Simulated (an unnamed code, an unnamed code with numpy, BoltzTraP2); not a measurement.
# NaH: polar coupling, polarons and model mobilities

Estimate the carrier mobilities of NaH from masses, dielectric constants, phonons and deformation potentials. The cell was relaxed beforehand at this level; its volume lies 5.3 % under that of the starting entry.

Main program and level: unnamed code; DFT PBEsol, scalar-relativistic, plane waves, PAW.

### 1. Set-up

It takes space group Fm-3m (No. 225, cubic). The conventional cell has a = 4.791 Å, b = 4.791 Å, c = 4.791 Å, α = 90.00°, β = 90.00°, γ = 90.00°. Na has 6 H at 2.40 Å nearest. H has 6 Na at 2.40 Å nearest. Farther neighbours are not listed.

### 2. Tighter thresholds

The runs that follow take small differences, which need a base closer to rest than an ordinary relaxation gives.

Contents of input.yaml:

```yaml
crystal:
  lattice:
    - [0.0, 2.3956887567, 2.3956887567]
    - [2.3956887567, 0.0, 2.3956887567]
    - [2.3956887567, 2.3956887567, 0.0]
  atoms:
    - { symbol: Na, position: [0.0, 0.0, 0.0] }
    - { symbol: H, position: [0.5, 0.5, 0.5] }
kpoints:
  mp_grid: { grid: [8, 8, 8] }
hamiltonian:
  xc: pbesol
scf:
  occupations: { method: fixed }
output:
  forces: true
  stress: true
  eigenvalues: true
relax:
  adjacent_minimum: "off"
  f_tol: 0.001
  max_steps: 60
  cell: { stress_tol: 0.01 }
```

Launch:

```console
dft run input.yaml --threads 2 --pin off --max-ram 5120MiB --backend cpu --events-out ev --progress --plain --runs-dir out
```

Numbers of over 12 decimals in the logs are rounded to 6 here.

What it wrote:

```text
Engine: dft, aarch64-unknown-linux-gnu
Pseudopotentials: kind: paw
Pseudopotential: Na, paw, valence charge 9, recommended cutoff 420 eV (normal), Na.paw
Pseudopotential: H, paw, valence charge 1, recommended cutoff 420 eV (normal), H.paw
Functional definition: PBEsol
  exchange = pbesol_x
  correlation = pbesol_c
Crystal: 2 atoms, lattice volume = 27.499 Å³
[...]
--- Relaxed structure (1 steps of the walk, 1 accepted, 1 SCFs on fresh bases) ---
  F+E_penalty+E_count = -1491.91058748 eV   max|allowed force component| = 3.944e-31 eV/Å   (the final SCF, on the basis selected at the relaxed cell)
  cell:  # Å, volume = 27.4993 Å³
    - [0.0, 2.3956887567, 2.3956887567]
    - [2.3956887567, 0.0, 2.3956887567]
    - [2.3956887567, 2.3956887567, 0.0]
  atoms:
    - { symbol: Na, position: [0.0, 0.0, 0.0] }
    - { symbol: H, position: [0.5, 0.5, 0.5] }
[key lines of the parts left out:]
SCF converged after 4 iterations
Free energy (F): -1491.910587 eV
Fermi energy:    0.977834 eV
P = ⅓ Tr σ = 0.0054 GPa (0.054 kbar)
```

Run time: 0.67 s. Hardware: 2 threads of Arm Neoverse V2, shared host; peak memory 0.25 GiB; 1.1 s of CPU time.

Little changed from the start: no atom moved by 0.005 Å and no cell edge by 0.1 %.

This step gave:

```yaml
free_energy: -1491.9106 eV
pressure: 0.005401 GPa
energy_per_atom: -745.9553 eV
volume_per_atom: 13.75 Å³
vbm_k: 0.25, -0.5, -0.25
cbm_k: 0, 0, -0.5
gap_on_the_ground_state_mesh: 3.607 eV
direct_gap_on_the_ground_state_mesh: 4.518 eV
```

### 3. Effective masses

Central differences along 13 directions give the curvature at each extremum. Two step lengths are used, which the caption names.

input.yaml, the sections that differ from step 2:

```yaml
scf:
  occupations: { method: gaussian, width: 0.01 }
  n_extra_bands: 8
output:
  eigenvalues: true
  eigenstates:
    kpoints:
      - [0.0, 0.0, -0.5]
      - [0.0, 0.003050286, -0.496949714]
      - [0.003050286, 0.0, -0.496949714]
      - [0.003050286, 0.003050286, -0.5]
      - [0.002156878, 0.002156878, -0.495686245]
      - [-0.002156878, 0.002156878, -0.5]
      - [0.002156878, 0.004313755, -0.497843122]
      - [-0.002156878, 0.0, -0.497843122]
      [... 151 more points cut here ...]
checkpoint:
  read: start.run
  write: ck
  compress: false
  write_wavefunctions: false
  write_every: 100000
# crystal, kpoints, hamiltonian: as in step 2
# relax: removed
```

What it wrote:

```text
Warning: checkpoint.read: basis.xc_grid differs: saved 2, current 1 (points along each axis for each point of the dense box; where the key is left out runs that use forces, runs that use the stress, dielectric runs by a finite field, finite-displacement phonons, runs of phonons.displacement_patterns under a GGA or a meta-GGA, phonons by method: dfpt, dielectric runs by the response, runs on support functions, runs on [...]
[...]
--- Band table (eV; the first three rows and the last of 29) ---
  k-point 0: bands = [... 1 lower, -20.9868, -20.9868, -20.9868, -2.8082, 11.6246, 16.5411, 16.5411, 16.5411, ... 4 higher]
  k-point 1: bands = [... 1 lower, -21.0024, -20.9886, -20.9886, -2.5322, 10.6732, 13.9336, 15.7767, 15.7767, ... 4 higher]
  k-point 2: bands = [... 1 lower, -21.0399, -20.9931, -20.9931, -1.7460, 8.2079, 12.5116, 14.9856, 14.9856, ... 4 higher]
  k-point 28: bands = [... 1 lower, -21.0513, -21.0513, -21.0246, 0.9779, 6.8456, 6.8456, 9.3611, 17.5480, ... 4 higher]
[key lines of the parts left out:]
SCF converged after 2 iterations
Free energy (F): -1491.910583 eV
Fermi energy:    2.781212 eV
```

Wall time 0.94 s (2 threads); peak memory 0.25 GiB; 1.7 s of CPU time.

Numbers from this step:

* gap: 3.607 eV
* least direct gap at the extrema: 4.518 eV

Principal masses from central differences at 0.008 and 0.03 1/Å; none where several bands meet, where no mass tensor could be fitted or where the gap at the point is too small for a parabola. Band extrema:

```tsv
band	point	k1	k2	k3	valleys in the zone	degeneracy	E - E_VBM (eV)	direct gap there (eV)	m1 (m_e)	m2 (m_e)	m3 (m_e)	DOS mass of one valley (m_e)	conductivity mass (m_e)	non-parabolicity (1/eV)
conduction	L	0	0	-0.5	4	1	3.607	4.518	0.223	0.999	0.999	0.606	0.462	-
conduction	X	0	-0.5	-0.5	3	1	4.459	4.646	0.328	1.17	1.17	0.768	0.632	-
valence	W	0.25	-0.5	-0.25	6	1	0	5.868	1.08	1.08	3.37	1.58	1.4	-
```

The refined gap is 3.607 eV, within a few meV of the value on the ground-state mesh.

### 4. Deformation potentials

Levels of different cells share no zero. Differences between bands need none; single edges are taken against the potential at the nuclei and a deep semicore band.

This step: DFT PBEsol, scalar-relativistic, plane waves, PAW (unnamed code with numpy post-processing).

Numbers from this step:

| Property | Result |
| --- | --- |
| bulk modulus | 24 GPa |
| conduction volume potential | 0.008 eV, from the deepest semicore band |
| valence volume potential | 1.566 eV, from the deepest semicore band |
| C11 | 47.3 GPa |
| C12 | 12.3 GPa |
| C44 | 22.4 GPa |
| Ξu of the L valleys | -8.946 eV, Herring-Vogt Xi_u of that conduction valley |
| effective acoustic potentials | 5.82 eV, electrons, as the scattering model takes them: the volume part, with a shear part where a uniaxial potential or b and d were obtained; below cubic symmetry the r.m.s. over the strain directions that were run, each counted once |
| volume deformation potential of the gap | -1.559 eV, dE_gap/dlnV |
| pressure coefficient of the gap | 65.1 meV/GPa |

Central differences at +-0.005; hydro per unit volume strain; trig: xy = yz = xz; mean over a degenerate set; potential at the nuclei: smooth potential under a Gaussian of 0.2 Å, mean over atoms; neither reference gives absolute potentials. Deformation, by row:

```tsv
strain	band	point	kx (Å⁻¹)	ky (Å⁻¹)	kz (Å⁻¹)	dE/d(strain), from the electrostatic potential at the nuclei (eV)	the same from the deepest semicore band (eV)	lowest branch less the mean (eV)	highest branch less the mean (eV)
hydro	conduction	L	-0.656	0.656	-0.656	-0.411	0.008	-	-
hydro	valence	W	-1.311	-0.656	0	1.148	1.566	-	-
zz	conduction	L	-0.656	0.656	-0.656	-0.414	0.007	-	-
zz	valence	W	-1.311	-0.656	0	0.704	1.125	-	-
zz	valence	W	-1.311	0	-0.656	2.027	2.449	-	-
trig	conduction	L	-0.656	0.656	-0.656	5.962	5.964	-	-
trig	conduction	L	-0.656	-0.656	-0.656	-17.89	-17.89	-	-
trig	valence	W	-1.311	-0.656	0	-0.002	-0.001	-	-
```

One per cent more volume, by uniform scaling, moves the gap of 3.61 eV by -16 meV.

### 5. Linear response at Γ

Polar scattering is set by the two dielectric constants and the longitudinal optical modes, which linear response at the zone centre gives.

This step: DFT PBEsol, scalar-relativistic, plane waves, PAW (unnamed code).

input.yaml, the sections that differ from step 3:

```yaml
scf:
  occupations: { method: fixed }
output:
  eigenvalues: true
phonons:
  method: dfpt
  dielectric: true
  rigid_motions: translations
# crystal, kpoints, hamiltonian: as in step 3
# checkpoint: removed
```

What it wrote:

```text
[...]
Crystal: 2 atoms, lattice volume = 27.499 Å³
Basis set: ecut = 420 eV, 537 PW (Γ), exchange–correlation on 48×48×48 points (8 copies of the dense FFT grid, shifted against one another)
Bands: 9, of which v1, the nominal top of the filled ones, is band 5 counted from 1 (4 counted from 0)
Symmetry: 48 space group operations
k-points: 59 of 512 (irreducible under 8 space group operations, time reversal used)
[...]
optical modes at Γ + LO–TO along q̂ = [1.0000, 0.0000, 0.0000]:
      ω (cm⁻¹)  modes    IR ((D/Å)²/amu)
[...]
optical modes at Γ + LO–TO along q̂ = [0.0000, 1.0000, 0.0000]:
      ω (cm⁻¹)  modes    IR ((D/Å)²/amu)
        519.44      2            43.9839
        891.36      1            21.9920
  optical modes at Γ + LO–TO along q̂ = [0.0000, 0.0000, 1.0000]:
      ω (cm⁻¹)  modes    IR ((D/Å)²/amu)
        519.44      2            43.9839
        891.36      1            21.9920
[key lines of the parts left out:]
SCF converged after 6 iterations
Free energy (F): -1491.910587 eV
Fermi energy:    0.977836 eV
```

Run time: 6 s. Hardware: 2 threads; peak memory 0.34 GiB; 11 s of CPU time.

This step gave:

```
Γ frequencies : 0, 0, 0, 519.4, 519.4, 519.4 cm⁻¹ (negative: imaginary), no LO-TO term
point group   : m-3m
```

ε∞:

```
3.25 0.00 0.00
0.00 3.25 0.00
0.00 0.00 3.25
```

ε₀ (ions relaxed, fixed cell):

```
9.57 0.00 0.00
0.00 9.57 0.00
0.00 0.00 9.57
```

Born charge (rows field, columns displacement) (e), principal values of the symmetric part by kind of site:

```tsv
atom	atoms with these values	low	middle	high	mean
Na1	1	0.9594	0.9594	0.9594	0.9594
H2	1	-0.9594	-0.9594	-0.9594	-0.9594
```

In full for Na1:

```
0.9594 0.0000 0.0000
0.0000 0.9594 0.0000
0.0000 0.0000 0.9594
```

Transverse modes. Infrared lines, with heights relative to the strongest:

```tsv
position (cm⁻¹)	label	IR intensity ((D/A)^2/amu), degenerate modes summed, relative
519	T1u	100
```

No LO-TO term; unit eigenvectors of the mass-weighted matrix. The modes at Γ (shares of kinetic energy by element, %):

```tsv
mode	frequency (cm⁻¹)	symmetry	Na %	H %
1	0.0	T1u	96	4
2	0.0	T1u	96	4
3	0.0	T1u	96	4
4	519.4	T1u	4	96
5	519.4	T1u	4	96
6	519.4	T1u	4	96
```

Displacements in mode 5 (519.4 cm⁻¹), the largest set to 1:
```
Na1  0.00 -0.01 -0.04
H2   0.00  0.18  1.00
```

The ions raise the dielectric constant from 3.25 to 9.57, as means over the axes. At Γ itself the modes leave out the LO-TO term; with it the longitudinal polar modes lie above their transverse partners.

### 6. Polaron and mobility models

The masses and dielectric data now enter closed formulas: Feynman's polaron for polar coupling, and, with the potentials and the stiffness, relaxation times for acoustic, polar and impurity scattering.

This step: DFT PBEsol, scalar-relativistic, plane waves, PAW (unnamed code with numpy post-processing).

This step gave:

```
electron hydrogenic level          : 68.6 meV, effective-mass donor or acceptor, conductivity mass and static constant
electron bohr radius               : 11 Å
Fröhlich estimate of the gap shift : -507 meV, zero-point, weak-coupling estimate
```

Parabolic valleys; elastic rates added, polar scattering with in-scattering (Rode's ladder). Electrons at 300 K, model:

```tsv
n = N_ionised (cm^-3)	mobility (cm²/Vs)	|S| (uV/K)	conductivity (S/cm)	power factor (uW/cm K²)
1.00e15	219	1102	0.0351	0.0426
1.00e16	214	906	0.343	0.282
1.00e17	193	715	3.09	1.58
1.00e18	141	530	22.6	6.37
1.00e19	90.4	337	145	16.5
1.00e20	68.9	137	1100	20.8
```

Parabolic valleys; elastic rates added, polar scattering with in-scattering (Rode's ladder). Holes at 300 K, model:

```tsv
n = N_ionised (cm^-3)	mobility (cm²/Vs)	|S| (uV/K)	conductivity (S/cm)	power factor (uW/cm K²)
1.00e15	83.4	1272	0.0134	0.0216
1.00e16	82.3	1075	0.132	0.152
1.00e17	76.1	881	1.22	0.946
1.00e18	56.3	696	9.02	4.36
1.00e19	30.4	507	48.8	12.5
1.00e20	22.5	292	360	30.7
```

Isotropic Froehlich model, one effective LO mode; binding, v, w, mass and radius near 0 K, while the mobility takes v and w at 300 K. Polarons, by row:

```tsv
carrier	Froehlich alpha	alpha hw (meV)	Feynman binding energy (meV)	v	w	model mass v²/w² (band masses)	radius (Å)	Hellwarth mobility at 300 K (cm²/Vs)
electron	1.75	194	199	3.16	2.71	1.36	14.2	94.8
hole	2.83	313	327	3.35	2.53	1.75	6.77	14.8
```

300 K, model. Table of mobility by carriers; values in cm²/Vs:

```tsv
carriers (cm^-3)	electron, mobility	hole, mobility
1.0e15	219	83.4
1.0e16	214	82.3
1.0e17	193	76.1
1.0e18	141	56.3
1.0e19	90.4	30.4
1.0e20	68.9	22.5
```

Models at n = N_ionised = 1e16 cm^-3; no intervalley or optical deformation scattering. Table of electron mobility by temperature; values in cm²/Vs:

```tsv
temperature (K)	Hellwarth polaron	acoustic	polar optical	impurity	total
100	1.9e5	2200	2.7e6	8870	1370
150	3750	1200	38700	14300	908
200	571	779	4640	20200	575
300	94.8	424	522	33200	214
400	40.5	275	163	47700	95.8
500	24.8	197	77.3	63300	53
700	14.4	119	31.9	97600	24.5
```

Models at n = N_ionised = 1e16 cm^-3; no intervalley or optical deformation scattering. The hole mobility by temperature; values in cm²/Vs:

```tsv
temperature (K)	Hellwarth polaron	acoustic	polar optical	impurity	total
100	29200	2370	5.4e5	4040	1100
150	587	1290	7890	6620	758
200	89.3	839	947	9460	375
300	14.8	456	107	15800	82.3
400	6.28	297	33.2	22800	29.1
500	3.84	212	15.8	30500	14.5
700	2.26	128	6.5	47300	6.15
```

Formulas: α = (e²/4πε₀ħ)(1/ε∞ − 1/ε₀)√(m/2ħω) with the density-of-states mass of one valley; Feynman's variational v and w at temperature (Ōsaka), with Hellwarth's mobility on the conductivity mass; acoustic rate ∝ D² kT g(E)/C; Brooks–Herring impurities; elastic rates added at each energy, and the polar term solved with its in-scattering on Rode's ladder of energies E ± ħω; hydrogenic level 13.6 eV · m/ε₀² on the conductivity mass. The relaxation-time rows were computed again from the same inputs, since a first pass had left out the in-scattering and read low.

The models took:

| Item | Value |
| --- | --- |
| masses from | DFT PBEsol, scalar-relativistic, plane waves, PAW  |
| coupling from | DFT PBEsol, scalar-relativistic, plane waves, PAW  |
| ε∞ | 3.251  |
| ε static | 9.573  |
| LO energy | 110.5 meV, effective (Hellwarth-Biaggio B) |
| longitudinal modulus | 51.2 GPa |
| potential reference | deepest semicore band  |
| electron DOS mass | 0.606 m_e, one valley and band |
| electron conductivity mass | 0.462 m_e |
| electron valleys or bands | 4  |
| electron deformation potential | 5.82 eV (0.5 at least) |
| hole DOS mass | 1.58 m_e, one valley and band |
| hole conductivity mass | 1.4 m_e |
| hole valleys or bands | 6  |
| hole deformation potential | 1.57 eV (0.5 at least) |

### 7. Outcome

```json
{
  "electron polaron": "α = 1.75, binding 199 meV, Hellwarth mobility (polar modes) 94.8 cm²/Vs at 300 K",
  "hole polaron": "α = 2.83, binding 327 meV, Hellwarth mobility (polar modes) 14.8 cm²/Vs at 300 K",
  "electron mobility, model, 300 K, 1e17 cm⁻³": "193 cm²/Vs",
  "hole mobility, model, 300 K, 1e17 cm⁻³": "76.1 cm²/Vs",
  "electron hydrogenic level": "68.6 meV, effective-mass donor or acceptor, conductivity mass and static constant",
  "electron bohr radius": "11 Å",
  "Fröhlich estimate of the gap shift": "-507 meV, zero-point, weak-coupling estimate"
}
```

In words: The relaxation-time mobilities include in-scattering, computed again from the inputs after a first pass without it. Both carriers couple with intermediate strength, and form large polarons of raised mass. The continuum model cannot tell whether a carrier traps itself on a few atoms, as holes do in many halides and oxides. Two models stand side by side: the polaron model dresses the carrier and counts polar modes alone, while the relaxation-time model keeps the bare mass and adds acoustic and impurity scattering, so their mobilities need not agree. Hellwarth's formula also reads low where kT is well under the phonon energy, by about 3kT/2ħω. For electrons at 300 K and 1e16 cm⁻³ the acoustic scattering limits the model's mobility. For holes at 300 K and 1e16 cm⁻³ the polar optical scattering limits the model's mobility. These are closed-form models on parabolic, isotropic bands, good for trends. They leave out intervalley, optical deformation and piezoelectric scattering, so where polar coupling is weak the mobilities can be several times too high, for holes up to ten times. Semilocal functionals usually give gaps that are too small, and light masses that are too light along with them.

[Launcher and loader lines and one remark on files are left out of these logs.]

[Logs are printed without paths, hosts, clocks, repeated set-up lines and the standing remarks that a program may print on its own settings, such as how far it seeks lower states.]

[Hosts, paths, dates, database ids (printed as entryN), source tags and the programs' standing remarks are cut or masked in the printed files.]
